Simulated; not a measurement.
## Na2MgCl4 (Pbam): Br_Cl, q = 0

Aim: the structure, spin and electronic states of Br_Cl in Na2MgCl4 (Pbam) with charge 0. The model is a cell of 42 host atoms with 1 Cl taken out and 1 Br put in.

Method: plane-wave PAW DFT, PBEsol; relaxation and single points of a defect supercell.

### Step 1. The starting structure

The cell holds 42 atoms: 12 Na, 6 Mg, 23 Cl and 1 Br. Cell: a = 6.880 Å, b = 11.789 Å, c = 11.377 Å, α = 90.0°, β = 90.0°, γ = 90.0°. It derives from Na2MgCl4 (space group Pbam). Nearest the centre at fractional (0.621, 0.304, 0.667): Br37 at 0.00 Å, Mg33 at 2.46 Å, Na16 at 2.78 Å, Na30 at 2.78 Å, Na17 at 2.78 Å, Na31 at 2.78 Å, Cl27 at 3.50 Å, Cl41 at 3.50 Å.

Screening for the image-charge correction: ε∞ = (2.70, 2.76, 2.77), ε0 = (6.43, 8.70, 6.62), computed on the host (DFPT, PBEsol).

The cell's shortest repeat is 6.9 Å.

### Step 2. Relaxing the atoms, PBEsol

The atoms start from small random displacements, which break the site symmetry. Forces are taken at one point at (¼, ¼, ¼).

Input file q0.relax/input.yaml:

```yaml
crystal:
  lattice:
    - [6.87985061, 0.0, 0.0]
    - [0.0, 11.78917421, 0.0]
    - [0.0, 0.0, 11.37719258]
  atoms:
    - { symbol: Na, position: [0.08588898, 0.6808967, 0.16666667] }
    - { symbol: Na, position: [0.91411102, 0.3191033, 0.16666667] }
    - { symbol: Na, position: [0.41411102, 0.1808967, 0.16666667] }
    - { symbol: Na, position: [0.58588898, 0.8191033, 0.16666667] }
    - { symbol: Mg, position: [0.5, 0.5, 0.0] }
    - { symbol: Mg, position: [0.0, 0.0, 0.0] }
    - { symbol: Cl, position: [0.12053902, 0.19631038, 0.0] }
    - { symbol: Cl, position: [0.87946098, 0.80368962, 0.0] }
    - { symbol: Cl, position: [0.62053902, 0.30368962, 0.0] }
    - { symbol: Cl, position: [0.37946098, 0.69631038, 0.0] }
    - { symbol: Cl, position: [0.23629736, 0.95598211, 0.16666667] }
    - { symbol: Cl, position: [0.76370264, 0.04401789, 0.16666667] }
    - { symbol: Cl, position: [0.73629736, 0.54401789, 0.16666667] }
    - { symbol: Cl, position: [0.26370264, 0.45598211, 0.16666667] }
    - { symbol: Na, position: [0.08588898, 0.6808967, 0.5] }
    - { symbol: Na, position: [0.91411102, 0.3191033, 0.5] }
    - { symbol: Na, position: [0.41411102, 0.1808967, 0.5] }
    - { symbol: Na, position: [0.58588898, 0.8191033, 0.5] }
    - { symbol: Mg, position: [0.5, 0.5, 0.33333333] }
    - { symbol: Mg, position: [0.0, 0.0, 0.33333333] }
    - { symbol: Cl, position: [0.12053902, 0.19631038, 0.33333333] }
    - { symbol: Cl, position: [0.87946098, 0.80368962, 0.33333333] }
    - { symbol: Cl, position: [0.62053902, 0.30368962, 0.33333333] }
    - { symbol: Cl, position: [0.37946098, 0.69631038, 0.33333333] }
    - { symbol: Cl, position: [0.23629736, 0.95598211, 0.5] }
    - { symbol: Cl, position: [0.76370264, 0.04401789, 0.5] }
    - { symbol: Cl, position: [0.73629736, 0.54401789, 0.5] }
    - { symbol: Cl, position: [0.26370264, 0.45598211, 0.5] }
    - { symbol: Na, position: [0.08588898, 0.6808967, 0.83333333] }
    - { symbol: Na, position: [0.91411102, 0.3191033, 0.83333333] }
    - { symbol: Na, position: [0.41411102, 0.1808967, 0.83333333] }
    - { symbol: Na, position: [0.58588898, 0.8191033, 0.83333333] }
    - { symbol: Mg, position: [0.5, 0.5, 0.66666667] }
    - { symbol: Mg, position: [0.0, 0.0, 0.66666667] }
    - { symbol: Cl, position: [0.12053902, 0.19631038, 0.66666667] }
    - { symbol: Cl, position: [0.87946098, 0.80368962, 0.66666667] }
    - { symbol: Br, position: [0.62053902, 0.30368962, 0.66666667] }
    - { symbol: Cl, position: [0.37946098, 0.69631038, 0.66666667] }
    - { symbol: Cl, position: [0.23629736, 0.95598211, 0.83333333] }
    - { symbol: Cl, position: [0.76370264, 0.04401789, 0.83333333] }
    - { symbol: Cl, position: [0.73629736, 0.54401789, 0.83333333] }
    - { symbol: Cl, position: [0.26370264, 0.45598211, 0.83333333] }
  host:
    repeats: [1, 1, 3]
    atoms:
      - { symbol: Na, position: [0.08588898, 0.6808967, 0.5] }
      - { symbol: Na, position: [0.91411102, 0.3191033, 0.5] }
      # ... 12 more atoms of the perfect host
basis:
  ecutwfc: 420
  xc_grid: 2
hamiltonian:
  xc: pbesol
kpoints:
  mp_grid: { grid: [1, 1, 1], shift: [0.25, 0.25, 0.25] }
scf:
  occupations: { method: fixed }
  max_iter: 100
output:
  forces: true
  charged_corrections:
    epsilon: [2.7, 2.76, 2.77]
    static_epsilon: [6.43, 8.7, 6.62]
    defect_position: [0.620101, 0.30343, 0.666667]
relax:
  f_tol: 0.03
  max_steps: 80
  random_displacement: { seed: 5093 }
checkpoint:
  write: "../q0.relax.run"
  compress: false
  write_wavefunctions: true
  write_every: 100000
```

Started as:

```bash
$ dft run input.yaml --threads 2 --pin off --max-ram 3768MiB --backend cpu --events-out ev --progress --plain --runs-dir out
```

Numbers of over 12 decimals in the logs are rounded to 6 here.

The log of the run:

```text
[... repeated set-up lines and file paths are left out, and long positions are rounded to six places ...]
Engine: dft, aarch64-unknown-linux-gnu
Pseudopotentials: kind: paw
Pseudopotential: Na, paw, valence charge 9, recommended cutoff 420 eV (normal), Na.paw
Pseudopotential: Mg, paw, valence charge 10, recommended cutoff 420 eV (normal), Mg.paw
Pseudopotential: Cl, paw, valence charge 7, recommended cutoff 420 eV (normal), Cl.paw
Pseudopotential: Br, paw, valence charge 7, recommended cutoff 420 eV (normal), Br.paw
Functional definition: PBEsol
  exchange = pbesol_x
  correlation = pbesol_c
Crystal: 42 atoms, lattice volume = 922.779 Å³
Basis set: ecut = 420 eV, 18023 PW (Γ), exchange–correlation on 96×160×160 points (8 copies of the dense FFT grid, shifted against one another)
Bands: 210, of which v1, the nominal top of the filled ones, is band 168 counted from 1 (167 counted from 0)
Symmetry: 1 space group operations
k-points: 1
Non-local potential: Na, projectors of the file, l = 0: 3, l = 1: 2, l = 2: 1
Non-local potential: Mg, projectors of the file, l = 0: 3, l = 1: 2, l = 2: 1
Non-local potential: Cl, projectors of the file, l = 0: 2, l = 1: 2, l = 2: 2
Non-local potential: Br, projectors of the file, l = 0: 2, l = 1: 2, l = 2: 2
PAW form: soft (Blöchl's): semilocal exchange-correlation on the pseudo side does not see the compensation charge
PAW frozen core: Na, regenerated for the run's functional, and the local potential with it (the file was generated under x = pbe(κ = 0.804, μ = 0.219515), c = pbe(β = 0.066725))
PAW frozen core: Mg, regenerated for the run's functional, and the local potential with it (the file was generated under x = pbe(κ = 0.804, μ = 0.219515), c = pbe(β = 0.066725))
PAW frozen core: Cl, regenerated for the run's functional, and the local potential with it (the file was generated under x = pbe(κ = 0.804, μ = 0.219515), c = pbe(β = 0.066725))
PAW frozen core: Br, regenerated for the run's functional, and the local potential with it (the file was generated under x = pbe(κ = 0.804, μ = 0.219515), c = pbe(β = 0.066725))
PAW one-centre angular grid: Na, 110 points (default); XC on 64 Gauss nodes
PAW one-centre angular grid: Mg, 110 points (default); XC on 64 Gauss nodes
PAW one-centre angular grid: Cl, 110 points (default); XC on 64 Gauss nodes
PAW one-centre angular grid: Br, 110 points (default); XC on 64 Gauss nodes
Initial density: superposition of atomic densities (neutral atoms: chi_scale 0, normalization atom), corrected by the library's trained network
Initial wavefunctions: pseudopotential atomic-orbital guess
Functional: x = pbesol(κ = 0.804, μ = 0.123457), c = pbesol(β = 0.046)
SCF iter   1: F=—  HF=-56393.814847 eV  |F-HF|=—  |Δ(HF+E_count)|=         —  Δρ=3.74e-3  dr2=1.60e-1  ethr=1.77e-3  ⟨swp⟩=6.0  Hψ=712  notcnv=0  defer=39
preconditioner: auto → Resta (q_TF=auto, 2.305 Å⁻¹)  ε∞=2.9  [insulator: Δε(μ)=5.568 eV  Ē_g=12.362 eV  n_scr=192 (ndim 8)  ℏωp=16.9 eV  f_vac=0.064  ε∞_Penn≈2.9]
SCF iter   2: F=—  HF=-56393.763679 eV  |F-HF|=—  |Δ(HF+E_count)|=   5.12e-2  Δρ=1.36e-3  dr2=2.17e-2  ethr=4.76e-5  ⟨swp⟩=3.0  Hψ=297  notcnv=0  defer=40
SCF iter   3: F=—  HF=-56393.759248 eV  |F-HF|=—  |Δ(HF+E_count)|=   4.43e-3  Δρ=3.79e-4  dr2=1.02e-3  ethr=6.45e-6  ⟨swp⟩=2.0  Hψ=267  notcnv=0  defer=40
SCF iter   4: F=—  HF=-56393.759528 eV  |F-HF|=—  |Δ(HF+E_count)|=   2.80e-4  Δρ=6.83e-5  dr2=7.54e-5  ethr=3.03e-7  ⟨swp⟩=2.0  Hψ=280  notcnv=0  defer=40
iter 5 did not close the SCF: its close was put off for the readings that it lacked (scf_convergence_deferred on its scf_iter line)
SCF iter   5: F=-56393.759537 eV  HF=-56393.759533 eV  |F-HF|=4.06e-6  |Δ(HF+E_count)|=   5.17e-6  Δρ=2.14e-5  dr2=4.00e-6  ethr=2.24e-8  ⟨swp⟩=2.0  Hψ=313  notcnv=0  defer=40
SCF iter   6: F=-56393.759538 eV  HF=-56393.759538 eV  |F-HF|=3.38e-8  |Δ(HF+E_count)|=   4.78e-6  Δρ=4.00e-6  dr2=2.35e-7  ethr=1.19e-9  ⟨swp⟩=2.0  Hψ=528  notcnv=0
SCF 1 converged in 6 iterations: F = -56393.759538 eV  dr2 = 2.35e-7
  greatest PAW one-centre occupation: 1.000 electrons in one spin orbital (limit 2), on the Mg atom at site 5 (counted from 0), in its partial waves of l = 0
relax step   1: F+E_penalty+E_count = -56393.75953794 eV  Δ(F+E_penalty+E_count) = +0.000e0 eV  max|allowed force component| = 8.177e-1 eV/Å  Δτ_max = 0.0000 Å  (6 SCF iters, dr2 threshold 2.25e-5 eV, accepted)
[... the SCF cycles and remarks between the steps are left out from here to the last step ...]
relax step   2: F+E_penalty+E_count = -56394.03887732 eV  Δ(F+E_penalty+E_count) = -2.793e-1 eV  max|allowed force component| = 3.141e-1 eV/Å  Δτ_max = 0.1263 Å  (5 SCF iters, dr2 threshold 4.18e-5 eV, accepted)
relax step   3: F+E_penalty+E_count = -56394.12824583 eV  Δ(F+E_penalty+E_count) = -8.937e-2 eV  max|allowed force component| = 6.474e-2 eV/Å  Δτ_max = 0.1151 Å  (6 SCF iters, dr2 threshold 6.16e-6 eV, accepted)
SCF iter   1: F=—  HF=-56394.155870 eV  |F-HF|=—  |Δ(HF+E_count)|=         —  Δρ=2.77e-3  dr2=4.83e-2  ethr=1.22e-4  ⟨swp⟩=5.0  Hψ=551  notcnv=0  defer=40
SCF iter   2: F=—  HF=-56394.140563 eV  |F-HF|=—  |Δ(HF+E_count)|=   1.53e-2  Δρ=1.40e-3  dr2=1.21e-2  ethr=1.44e-5  ⟨swp⟩=2.0  Hψ=360  notcnv=0  defer=40
SCF iter   3: F=—  HF=-56394.135485 eV  |F-HF|=—  |Δ(HF+E_count)|=   5.08e-3  Δρ=1.14e-4  dr2=1.53e-4  ethr=3.60e-6  ⟨swp⟩=3.0  Hψ=333  notcnv=0  defer=40
SCF iter   4: F=—  HF=-56394.135476 eV  |F-HF|=—  |Δ(HF+E_count)|=   9.83e-6  Δρ=3.56e-5  dr2=1.11e-5  ethr=4.56e-8  ⟨swp⟩=2.0  Hψ=299  notcnv=0  defer=40
SCF iter   5: F=—  HF=-56394.135261 eV  |F-HF|=—  |Δ(HF+E_count)|=   2.15e-4  Δρ=7.96e-6  dr2=6.33e-7  ethr=3.29e-9  ⟨swp⟩=2.0  Hψ=333  notcnv=0  defer=38
SCF iter   6: F=-56394.135261 eV  HF=-56394.135261 eV  |F-HF|=5.53e-8  |Δ(HF+E_count)|=   2.86e-7  Δρ=2.43e-6  dr2=4.91e-8  ethr=2.98e-11  ⟨swp⟩=4.0  Hψ=706  notcnv=0
SCF 4 converged in 6 iterations: F = -56394.135261 eV  dr2 = 4.91e-8
relax step   4: F+E_penalty+E_count = -56394.13526113 eV  Δ(F+E_penalty+E_count) = -7.015e-3 eV  max|allowed force component| = 2.531e-2 eV/Å  Δτ_max = 0.0534 Å  (6 SCF iters, accepted)
NSCF: frozen V_eff on 1 k-points
the band table was solved once a step of the walk had ended and its energy, with any forces and stress, was formed, with the checks that follow a solve (1002 applications of the Hamiltonian). They found nothing against the state; [...]
SCF converged after 6 iterations
Free energy (F): -56394.135261 eV
Harris-Foulkes:  -56394.135261 eV  (|F-HF|=5.53e-8)
Internal energy: -56394.135261 eV  (E = F + TS)
E sigma→0 (E₀):  -56394.135261 eV
Fermi energy:    2.009040 eV
--- Per-component energies (eV) ---
  E_band       = -5153.513366
  E_kinetic    = 5764.072705
  E_local      = -31948.893340  (includes V_loc(G=0)·N_el)
  E_nonlocal   = 2701.967015
  E_hartree    = 11323.548195
  E_xc         = -3346.346625
  E_vxc        = -3733.859967  (∫ρ·V_xc dr)
  E_paw        = -21696.717341  (= ΣΔE_a)
  E_vpaw       = -583.905690  (= ΣTr[D̂ρ^β])
  E_aug_tail   = 0.001945  (compensation charges beyond the density's cutoff)
  E_ewald      = -19194.673523
  E_core_change = 2.905708  (= ΣΔE_core)
  E_smearing   = -0.000000  (= −TS)
  E_closure    = 0.000000  (closes the sum)
  Σ components = -56394.135261   (vs F -56394.135261, Δ=0.00e0)
--- Forces (eV/Å), atoms counted from 1 ---
  atom   1  Na    -0.00042144     0.01152353     0.00140248
  atom   2  Na     0.00653703     0.00028679    -0.00235185
  [... 13 atoms left out ...]
  atom  16  Na     0.00350157    -0.00955361     0.00700025
  atom  17  Na     0.00009111    -0.01009883     0.00606301
  [... 9 atoms left out ...]
  atom  27  Cl    -0.00220748    -0.00920257    -0.00387320
  atom  28  Cl     0.00165681     0.00308126    -0.00710370
  [... 1 atom left out ...]
  atom  30  Na     0.00661951    -0.00462677    -0.00099135
  atom  31  Na    -0.00558015    -0.00321855    -0.01009541
  [... 1 atom left out ...]
  atom  33  Mg    -0.00963239     0.01333535     0.01598343
  [... 3 atoms left out ...]
  atom  37  Br    -0.00475313     0.01263027    -0.00580215
  [... 3 atoms left out ...]
  atom  41  Cl    -0.00045519    -0.00099803     0.00454803
  atom  42  Cl     0.00429802     0.00197140     0.00610767
  max |Σ_I F_I| component: 2.54e-4 eV/Å
--- Band table (eV) ---
  k-point 0: bands = ["-71.2210", "-71.2054", "-71.2019", "-71.1907", [... 202 left out ...] "11.3728", "11.4639", "11.5732", "11.5987"]
--- Relaxed structure (4 steps of the walk, 4 accepted, 0 SCFs on fresh bases) ---
  F+E_penalty+E_count = -56394.13526113 eV   max|allowed force component| = 2.531e-2 eV/Å
  atoms:
    - { symbol: Na, position: [0.083603, 0.676881, 0.167094] }
    - { symbol: Na, position: [0.909629, 0.316768, 0.167152] }
    [... 13 atoms left out ...]
    - { symbol: Na, position: [0.924362, 0.322901, 0.496758] }
    - { symbol: Na, position: [0.411806, 0.170967, 0.495774] }
    [... 9 atoms left out ...]
    - { symbol: Cl, position: [0.733847, 0.547673, 0.499711] }
    - { symbol: Cl, position: [0.261172, 0.459571, 0.500317] }
    [... 1 atom left out ...]
    - { symbol: Na, position: [0.924356, 0.322664, 0.837069] }
    - { symbol: Na, position: [0.412086, 0.170990, 0.838587] }
    [... 1 atom left out ...]
    - { symbol: Mg, position: [0.497315, 0.505471, 0.666805] }
    [... 3 atoms left out ...]
    - { symbol: Br, position: [0.623464, 0.298149, 0.667070] }
    [... 3 atoms left out ...]
    - { symbol: Cl, position: [0.733770, 0.547243, 0.834347] }
    - { symbol: Cl, position: [0.261201, 0.459486, 0.833758] }
```

Elapsed: 54 s, on 2 threads of Arm Neoverse V2, shared host; peak memory 1.3 GiB; 1.8 min of CPU time.

The steps of the relaxation:

```
step  energy less that of the first step (eV)  largest force component (eV/Å)
   1                                   0.0000                          0.8177
   2                                  -0.2793                          0.3141
   3                                  -0.3687                          0.0647
   4                                  -0.3757                          0.0253
```

The atoms that moved most (Å, from the sites as typed, ahead of the random displacement, the mean shift of all atoms taken out):

| atom | dx | dy | dz | length |
| --- | --- | --- | --- | --- |
| Na31 | -0.009 | -0.108 | 0.056 | 0.122 |
| Na17 | -0.010 | -0.108 | -0.052 | 0.121 |
| Na16 | 0.076 | 0.054 | -0.041 | 0.102 |
| Na30 | 0.076 | 0.051 | 0.038 | 0.099 |
| Mg33 | -0.013 | 0.073 | -0.003 | 0.075 |
| Br37 | 0.026 | -0.057 | 0.000 | 0.062 |
| Cl38 | -0.013 | 0.055 | 0.003 | 0.056 |
| Cl27 | -0.011 | 0.052 | -0.007 | 0.054 |

The largest force component ends at 0.0253 eV/Å, within the tolerance of 0.03 eV/Å. The energy fell by 0.38 eV, counted from the randomly displaced start.

Neighbours of Br37 at the end:

| atom | distance (Å) |
| --- | --- |
| Mg33 | 2.594 |
| Na30 | 2.848 |
| Na16 | 2.850 |
| Na17 | 2.858 |
| Na31 | 2.858 |
| Cl41 | 3.581 |
| Cl27 | 3.585 |
| Cl35 | 3.651 |
| Cl42 | 3.664 |
| Cl28 | 3.665 |

(Continued in part 2 of 2.)

[Logs are printed without paths, hosts, clocks, repeated set-up lines and the standing remarks that a program may print on its own settings, such as how far it seeks lower states.]

[Hosts, paths, dates, database ids (printed as entryN), source tags and the programs' standing remarks are cut or masked in the printed files.]

[A defect's name tells the site on which it was built; relaxed atoms can leave that site.]

[For some hosts the program warned that the k-mesh of the response run may be too coarse for force constants and the static dielectric constant; such warnings are not shown here.]
